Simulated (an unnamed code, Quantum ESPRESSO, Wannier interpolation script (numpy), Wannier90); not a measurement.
# NiPt: anomalous Hall and Nernst conductivities from Wannier functions, part 3 of 3

Aim: the intrinsic anomalous Hall and Nernst conductivities of NiPt, and how far they are converged.

Quantum ESPRESSO and Wannier90; PBE, plane waves, spinors with spin–orbit coupling; Wannier interpolation.

So far. Step 2 (The state with spin–orbit coupling): The run ends ferromagnetic, in the typed pattern.

## (9) Sums over the zone

Level of this step: Wannier interpolation of PBE plane-wave DFT on spinors with spin-orbit coupling, PseudoDojo norm-conserving fully relativistic potentials; rigid bands, intrinsic parts; majority spin along the axis (Wannier interpolation script (numpy)).

The Berry curvature peaks sharply where spin–orbit coupling splits states near the Fermi energy, so the sum is repeated on finer meshes, and a temperature smooths the occupation step.

A script takes Wannier90's subspace and gauge as they are, with no iterations of its own, and reads the exact spin matrices. Pairs of states closer than 0.02 eV are damped in the spin and orbital sums (the key broadening serves the optics alone). Meshes are rounded to multiples of the Wannier mesh, and the results are averaged over the point group, which imposes its zeros and equalities. Vectors are given as (σ_yz, σ_zx, σ_xy). The axis is that of the majority spin, which the programs print as a positive magnetization (up less down electrons); the magnetic moment of electrons points against their spin, so papers that count along it give the other sign.

Contents of berry.in:

```
seed = w
model = wannier90
reduce_mesh = true
fermi_energy = 20.76791
temperature = 300
threads = 2
electrons = 20
moments = 0.000 -0.000 0.800  -0.000 -0.000 0.214
meshes = 18 18 18  36 36 36  54 54 54
outer_window = 10.76 67.02
frozen_window = 10.76 23.77
broadening = 0.2
plane = -0.5 -0.5 -0.0  1 0 0  0 1 0
plane_points = 61
node_window = 0.2
node_mesh = 14
```

On the command line:

```
> python berry.py berry.in
```

Log:

```text
Wannier interpolation of Berry-phase quantities

 bands 74, functions 36, k-points 216 (6 6 6), neighbours 8
 states in the outer window: 68 to 73; frozen: 20 to 24
 subspace: Omega_I = 23.2457 A^2 [...]; least singular value of the projections 1.27e-01; [...]; share on the trial orbitals 0.9822
 total spread 41.7593 A^2
   n      centre (A)                     spread (A^2)
   1    0.0000    0.0000    0.0000     1.5429
   2    0.0000    0.0000    0.0000     1.5560
   3    0.0000    0.0000    0.0000     1.5776
   4    0.0000    0.0000    0.0000     1.5952
   5    0.0000    0.0000    0.0000     1.5494
   6    0.0000    0.0000    0.0000     1.5687
[...]
sums are averaged over 12 operations of the point group (6 with time reversal)
 Fermi level of the model for 20 electrons at 300 K: 20.7714 eV (+3 meV from the typed one)
 model ready after 10 s

 anomalous Hall conductivity at the Fermi level (S/cm)
   mesh            T = 0: yz          zx          xy    |  T: yz          zx          xy       seconds   points summed
   18   18   18          0.0         0.0       292.4  |         0.0         0.0       398.0       8.1      5832
   36   36   36          0.0         0.0       -21.1  |         0.0         0.0       243.5      10.4      6912
   54   54   54          0.0         0.0       -37.6  |         0.0         0.0       168.2      27.6     18360
 mesh 18 18 18: spin Hall z:xy x:yz y:zx    1553.4    2264.3     850.0; orbital    1112.0     699.7    2126.7; Nernst   0.000   0.000  -4.646
 mesh 36 36 36: spin Hall z:xy x:yz y:zx    1565.2    2077.6     648.3; orbital    1103.6     615.8    2208.7; Nernst   0.000   0.000  -2.438
 mesh 54 54 54: spin Hall z:xy x:yz y:zx    1559.3    2220.6     744.9; orbital    1070.5     706.5    2222.3; Nernst   0.000   0.000  -3.746
 largest part removed by the averaging on the shifted mesh 18 18 18 (noise of model and mesh): ahc 216, shc 101, ohc 148

 at the Fermi level, T = 300 K: states below 19.999, density of states 3.158 /eV a cell
 anomalous Nernst conductivity yz zx xy (A/(m K)):     0.000     0.000    -3.746
 plasma energies xx yy zz (eV):    6.183    6.183    4.999
 spin moment of the model (muB):    0.000    0.000    0.982
 orbital moment about the atoms (muB):   0.0000   0.0000   0.1064
 spin Hall conductivity ((hbar/e) S/cm); rows current, columns field
   x      -271.1        0.0        0.0
             0.0      271.1     2220.6
             0.0     -744.9        0.0
   y         0.0      271.1    -2220.6
           271.1        0.0        0.0
           744.9        0.0        0.0
   z         0.0     1559.3        0.0
         -1559.3        0.0        0.0
             0.0        0.0        0.0
 orbital (atom-centred) Hall conductivity ((hbar/e) S/cm); rows current, columns field
   x      -880.4        0.0        0.0
             0.0      880.4      706.5
             0.0    -2222.3        0.0
   y         0.0      880.4     -706.5
           880.4        0.0        0.0
          2222.3        0.0        0.0
   z         0.0     1070.5        0.0
         -1070.5        0.0        0.0
             0.0        0.0        0.0
[...]
curvature map on 61 x 61 points: largest |Omega| x y z (A^2)       96.7      317.6      216.2

 touching points of neighbouring bands within 0.2 eV: 40 found (20 s; the search isn't exhaustive)
    k (fractional)              lower band  E-EF (eV)  Chern number
   0.0101   0.0101   0.0101       20      -0.168 line or unresolved
   0.1913  -0.3765   0.1913       18      -0.057 line or unresolved
  -0.3765   0.1913   0.1913       18      -0.057 line or unresolved
   0.1913   0.1913  -0.3765       18      -0.057 line or unresolved
   0.3765  -0.1913  -0.1913       18      -0.057 line or unresolved
  -0.1913   0.3765  -0.1913       18      -0.057 line or unresolved
  -0.1913  -0.1913   0.3765       18      -0.057 line or unresolved
   0.0288   0.0288   0.0288       21      -0.172       +1
   0.0267   0.0267  -0.3280       21      -0.028       +1
   0.0267  -0.3280   0.0267       21      -0.028       +1
  -0.3280   0.0267   0.0267       21      -0.028       +1
  -0.1707   0.3866   0.3894       17      -0.060 line or unresolved
   0.3866   0.3894  -0.1707       17      -0.060 line or unresolved
   0.3866  -0.1707   0.3894       17      -0.060 line or unresolved
  -0.3186   0.0483  -0.1010       21       0.088 line or unresolved
   0.0483  -0.3186  -0.1010       21       0.088 line or unresolved
   0.0483  -0.1010  -0.3186       21       0.088 line or unresolved
  -0.1010   0.0483  -0.3186       21       0.088 line or unresolved
  -0.1010  -0.3186   0.0483       21       0.088 line or unresolved
  -0.3186  -0.1010   0.0483       21       0.088 line or unresolved
  -0.0483   0.3186   0.1010       21       0.088 line or unresolved
   0.3186  -0.0483   0.1010       21       0.088 line or unresolved
   0.3186   0.1010  -0.0483       21       0.088 line or unresolved
   0.1010   0.3186  -0.0483       21       0.088 line or unresolved
   0.1010  -0.0483   0.3186       21       0.088 line or unresolved
  -0.0483   0.1010   0.3186       21       0.088 line or unresolved
   0.1107  -0.3991  -0.4088       17       0.033       +1
  -0.3991   0.1107  -0.4088       17       0.033       +1
  -0.3991  -0.4088   0.1107       17       0.033       +1
  -0.0034  -0.0034   0.4047       19      -0.020 line or unresolved
  -0.0034   0.4047  -0.0034       19      -0.020 line or unresolved
   0.4047  -0.0034  -0.0034       19      -0.020 line or unresolved
  -0.4476  -0.3723  -0.0342       20       0.110       +1
  -0.3723  -0.0342  -0.4476       20       0.110       +1
  -0.0342  -0.3723  -0.4476       20       0.110       +1
   0.4470   0.4470  -0.3458       22      -0.126       -1
  -0.3458   0.4470   0.4470       22      -0.126       -1
   0.4470  -0.3458   0.4470       22      -0.126       -1
   0.3629   0.3922  -0.1055       16      -0.196       -1
   0.3922  -0.1055   0.3629       16      -0.196       -1

 done after 86 s
```

Elapsed: 86 s, on 2 threads of Arm Neoverse V2, shared host; peak memory 0.74 GiB.

The model follows the run's bands within 1.5 eV of the Fermi energy to 5.6 meV r.m.s. and 76 meV at worst, inside the 50 and 400 meV that were set as limits.

On the meshes from coarse to fine the Hall conductivity along the spin axis at 300 K reads 398, 243 and 168 S/cm. The last step changes it by about 45 %, so the sum is not converged.

On the meshes from coarse to fine the spin Hall component z:xy at 300 K reads 1553, 1565 and 1559 (hbar/e) S/cm. The last step changes it by under 1 %, so at the Fermi energy the sum has settled for this model.

T = 300 K, mesh [54, 54, 54]. Anomalous Hall conductivity, xy against shift of the Fermi energy, zero at the neutral filling:

```tsv
shift of the Fermi energy (eV)	anomalous Hall conductivity, xy (S/cm)
-1.50	-876
-1.40	-1030
-1.30	-184
-1.20	-370
-1.10	-693
-1.00	-626
-0.90	-1778
-0.80	-2459
-0.65	-1419
-0.55	-1191
-0.45	-937
-0.35	-755
-0.25	-502
-0.15	-60.9
-0.05	14.5
0.00	168
0.05	472
0.15	547
0.25	172
0.35	712
0.45	832
0.55	735
0.65	658
0.80	369
0.90	255
1.00	210
1.10	173
1.20	152
1.30	158
1.40	101
1.50	90.1
```

T = 300 K, mesh [54, 54, 54]. The spin Hall conductivity, z:xy by shift of the Fermi energy, zero at the neutral filling:

shift of the Fermi energy (eV), spin Hall conductivity, z:xy ((hbar/e) S/cm) and a bar from the least value:
```
    -1.50       -688 ##
    -1.40       -836 
    -1.35       -619 ##
    -1.25       -248 #######
    -1.20       -163 ########
    -1.10        -55 #########
    -1.00        187 ###########
    -0.95        287 #############
    -0.85        639 #################
    -0.75        911 ####################
    -0.70        982 ####################
    -0.60       1193 #######################
    -0.55       1268 ########################
    -0.45       1255 #######################
    -0.35       1198 #######################
    -0.30       1225 #######################
    -0.20       1464 ##########################
    -0.10       1494 ##########################
    -0.05       1519 ##########################
     0.00       1559 ###########################
     0.05       1665 ############################
     0.10       1841 ##############################
     0.20       1826 ##############################
     0.30       1812 ##############################
     0.35       1735 #############################
     0.45       1511 ##########################
     0.55       1352 #########################
     0.60       1259 #######################
     0.70       1020 #####################
     0.75        900 ###################
     0.85        727 ##################
     0.95        614 ################
     1.00        571 ################
     1.10        512 ###############
     1.20        457 ##############
     1.25        423 ##############
     1.35        407 ##############
     1.40        412 ##############
     1.50        391 ##############
```

Sign(Ω) log10(1 + |Ω|/Å²), Ω along z of the filled states over k along [1.0, 0.0, 0.0] and k along [0.0, 1.0, 0.0].

Ten even steps from '0' (-0.97) to '9' (1.54), each cell a mean:
```
750223333331354464444333333167
222222221100367874444444456653
122221112333467334565544567752
222111233444451233465444336643
331123334444443333344444445443
321133344444343334444444445433
320234444433343444444444455443
311344444333344444444444466444
201444443333444455544444345444
454545334344445666544433333475
449614333444468975444333312874
478213333444579864444333416944
574333334445666544443433545454
444543444445554444333344444102
444664444444444443333444443113
344554444444444343334444432023
334544444444433343444443331123
344544444443333344444433321133
346633444564332154444332111222
257765445565433764333211122221
356654444444478763001122222222
761333333444464453133333322057
```
Columns: k along [1.0, 0.0, 0.0] from -0.5 to 0.5; rows upwards: k along [0.0, 1.0, 0.0] from -0.5 to 0.5.

Touching points found near the Fermi energy:

```tsv
k1	k2	k3	lower band of the model	E - EF (eV)	Chern number (0: line or unresolved)
0.0101	0.0101	0.0101	20	-0.168	0
0.1913	-0.3765	0.1913	18	-0.057	0
-0.3765	0.1913	0.1913	18	-0.057	0
0.1913	0.1913	-0.3765	18	-0.057	0
0.3765	-0.1913	-0.1913	18	-0.057	0
-0.1913	0.3765	-0.1913	18	-0.057	0
-0.1913	-0.1913	0.3765	18	-0.057	0
0.0288	0.0288	0.0288	21	-0.172	1
0.0267	0.0267	-0.328	21	-0.028	1
0.0267	-0.328	0.0267	21	-0.028	1
-0.328	0.0267	0.0267	21	-0.028	1
-0.1707	0.3866	0.3894	17	-0.06	0
0.3866	0.3894	-0.1707	17	-0.06	0
0.3866	-0.1707	0.3894	17	-0.06	0
-0.3186	0.0483	-0.101	21	0.088	0
0.0483	-0.3186	-0.101	21	0.088	0
0.0483	-0.101	-0.3186	21	0.088	0
-0.101	0.0483	-0.3186	21	0.088	0
-0.101	-0.3186	0.0483	21	0.088	0
-0.3186	-0.101	0.0483	21	0.088	0
-0.0483	0.3186	0.101	21	0.088	0
0.3186	-0.0483	0.101	21	0.088	0
0.3186	0.101	-0.0483	21	0.088	0
0.101	0.3186	-0.0483	21	0.088	0
0.101	-0.0483	0.3186	21	0.088	0
-0.0483	0.101	0.3186	21	0.088	0
0.1107	-0.3991	-0.4088	17	0.033	1
-0.3991	0.1107	-0.4088	17	0.033	1
-0.3991	-0.4088	0.1107	17	0.033	1
-0.0034	-0.0034	0.4047	19	-0.02	0
-0.0034	0.4047	-0.0034	19	-0.02	0
0.4047	-0.0034	-0.0034	19	-0.02	0
-0.4476	-0.3723	-0.0342	20	0.11	1
-0.3723	-0.0342	-0.4476	20	0.11	1
-0.0342	-0.3723	-0.4476	20	0.11	1
0.447	0.447	-0.3458	22	-0.126	-1
-0.3458	0.447	0.447	22	-0.126	-1
0.447	-0.3458	0.447	22	-0.126	-1
0.3629	0.3922	-0.1055	16	-0.196	-1
0.3922	-0.1055	0.3629	16	-0.196	-1
```

Lorentzian half width 0.2 eV; sound only where both levels lie in the frozen window. Interband conductivity against photon energy:

```tsv
photon energy (eV)	Re xx = Re yy (S/cm)	Re zz (S/cm)	Re xy (S/cm)	Im xy (S/cm)
0.0000	6573	7456	43	0
0.2500	7086	8287	-210	306
0.5000	7323	8217	-523	17
0.7500	7323	7663	-403	-187
1.0000	7005	7020	-323	-263
1.2500	6701	6651	-238	-341
1.5000	6452	6446	-97	-358
1.7500	6011	6293	-19	-306
2.0000	5353	6011	46	-295
2.2500	4649	5315	118	-209
2.5000	4180	4616	108	-131
2.7500	3963	4206	90	-95
3.0000	3902	3932	66	-74
3.2500	3911	3718	69	-65
3.5000	3803	3543	60	-33
3.7500	3723	3382	24	-17
4.0000	3614	3278	-4	-39
4.2500	3442	3213	7	-68
4.5000	3262	3179	32	-60
4.7500	3104	3178	21	-42
5.0000	3062	3212	16	-52
5.2500	2979	3231	27	-52
5.5000	2950	3287	28	-45
5.7500	2971	3284	23	-46
6.0000	3070	3284	31	-49
```

## (10) Spin Hall conductivity by postw90

postw90 gives one component by its own formula, as a check of size and sign.

Contents of w.win:

```
(the same file with)
berry = true
berry_task = shc
shc_method = qiao
berry_kmesh = 14 14 14
shc_alpha = 3
shc_beta = 1
shc_gamma = 2
kubo_adpt_smr = false
kubo_smr_fixed_en_width = 0.02
fermi_energy_min = 19.7679
fermi_energy_max = 21.7679
fermi_energy_step = 0.1
```

On the command line:

```
> OMP_NUM_THREADS=1 mpirun -n 2 postw90.x w > shc.out
```

Log:

```text
[excerpt: banners, tables of k-points and intermediate centres left out]
                                    SYSTEM
                                    ------
                              Lattice Vectors (Ang)
                    a_1     1.353600   0.781501   4.229645
                    a_2    -1.353600   0.781501   4.229645
                    a_3     0.000000  -1.563002   4.229645
                   Unit Cell Volume:      26.84573  (Ang^3)
                        Reciprocal-Space Vectors (Ang^-1)
                    b_1     2.320917   1.339982   0.495170
                    b_2    -2.320917   1.339982   0.495170
                    b_3     0.000000  -2.679964   0.495170
 *----------------------------------------------------------------------------*
 |   Site       Fractional Coordinate          Cartesian Coordinate (Ang)     |
 +----------------------------------------------------------------------------+
 | ni   1   0.00000   0.00000   0.00000   |    0.00000   0.00000   0.00000    |
 | pt   1   0.50000   0.50000   0.50000   |    0.00000  -0.00000   6.34447    |
 *----------------------------------------------------------------------------*
 *-------------------------------- POSTW90 -----------------------------------*
 |  Number of Wannier Functions               :                36             |
 |  Number of electrons per state             :                 1             |
 |  Scissor shift applied to conduction bands :             0.000             |
 |  Number of valence bands                   :       not defined             |
 |  Fermi energy     :      21 steps from   19.768 to   21.768 eV             |
 |  Output verbosity (1=low, 5=high)          :                 1             |
 |  Timing Level (1=low, 5=high)              :                 1             |
[... cut ...]
 +----------------------------------------------------------------------------+
 | Completeness relation is fully satisfied [Eq. (B1), PRB 56, 12847 (1997)]  |
 +----------------------------------------------------------------------------+
 |                  b_k Vectors (Ang^-1) and Weights (Ang^2)                  |
 |                  ----------------------------------------                  |
 |            No.         b_k(x)      b_k(y)      b_k(z)        w_b           |
 |            ---        --------------------------------     --------        |
 +----------------------------------------------------------------------------+
 |                           b_k Directions (Ang^-1)                          |
 |                           -----------------------                          |
 |            No.           x           y           z                         |
 |            ---        --------------------------------                     |
 +----------------------------------------------------------------------------+
 Reading restart information from file w.chk :
 written on   at 22:27:50 ... done
 Reading overlaps from w.mmn in get_AA_R
 Reading spin matrices from w.spn in get_SS_R : Created
 Reading spin matrices from w.spn in get_SHC_R : Created
 Reading overlaps from w.mmn in get_SHC_R
 Properties calculated in module  b e r r y
   * Spin Hall Conductivity
     Qiao's SHC (Phys.Rev.B 98.214402)
     Fermi energy scan
 Calculation started
   k-points       wall      diff
 Interpolation grid: 14 14 14
 Using fixed smearing
       fixed smearing width    0.020 eV
 Output data files related to Spin Hall conductivity:
   * w-shc-fermiscan.dat
 All done: postw90 exiting
```

The component asked for, y:zx, has its spin off the axis of the moments.

T = 0 K, mesh [14, 14, 14]. Table of spin Hall conductivity, y:zx by shift of the Fermi energy, zero at the Fermi energy typed for the model:

```tsv
shift of the Fermi energy (eV)	spin Hall conductivity, y:zx ((hbar/e) S/cm)
-1.000	408
-0.900	-225
-0.800	311
-0.700	-40.6
-0.600	1156
-0.500	1038
-0.400	2149
-0.300	1006
-0.200	1107
-0.100	785
0.000	678
0.100	1220
0.200	876
0.300	439
0.400	802
0.500	361
0.600	48.5
0.700	252
0.800	-7
0.900	12.4
1.000	278
```

The scan is centred on the Fermi energy typed for the model. At zero temperature and on this coarse mesh it is a rough check: at zero shift it gives 678, and the dense sum at 300 K gave 745 for this component.

## (11) What came out

| Item | Value |
| --- | --- |
| state | ferromagnetic |
| anomalous Hall conductivity at 300 K (yz, zx, xy) | 0, 0, 168 S/cm |
| anomalous Nernst conductivity at 300 K | 0, 0, -3.8 A/(m K), in doubt |
| spin Hall conductivity z:xy (spin:current,field) at 300 K | 1559 (hbar/e) S/cm |
| Wannier functions | 36, miss along the path 5.6 meV r.m.s. near the Fermi energy |

**Reading.** At 300 K the intrinsic Hall conductivity along the spin axis is 168 S/cm (in doubt, see below). The spin Hall conductivity z:xy is 1559 (hbar/e) S/cm, of the size found in the strongest spin Hall conductors. Within ±1.0 eV this spin Hall component is largest in size, about 1915, with the Fermi energy shifted by 0.15 eV; away from zero shift the mesh wasn't checked. In doubt: the Hall value (not converged in the mesh; on the coarsest mesh the averaging over the point group removed a part that isn't small against it) and the Nernst value (not converged in the mesh). A shift of the Fermi energy by ±0.1 eV moves the largest component between -2.1 and 608 S/cm, so doping, disorder or another functional can change it much. The curvature is concentrated in small spots (up to 216 Å² on the map), which is why the sums need dense meshes. The search found 15 touching points with a Chern number within 0.2 eV of the Fermi energy; their charges sum to +5, so the list is not whole. In the results only the spin Hall component with the spin along the moments is given; where spin–orbit splittings are small, it also hangs on the damping of close pairs (0.02 eV here). Only the intrinsic part is computed; wherever there are carriers, scattering adds side-jump and skew parts of either sign. The typed magnetic state was kept; it was not shown to be the lowest, and a real sample may order otherwise. The cell comes from a database of computed structures and need not be a phase that has been made.

[Logs and program files are shortened in this print: banners, set-up blocks, solver, clock and traceback lines can be left out without a mark of their own.]

[Logs are printed without paths, hosts, clocks, repeated set-up lines and the standing remarks that a program may print on its own settings, such as how far it seeks lower states.]

[Hosts, paths, dates, database ids (printed as entryN), source tags and the programs' standing remarks are cut or masked in the printed files.]

[Where a cell is said to come from a database of computed structures, the database is the Materials Project.]

[Lattice constants of own cells that a recipe calls measured were typed without a cited source.]

[This study's Quantum ESPRESSO runs used version 7.5.]
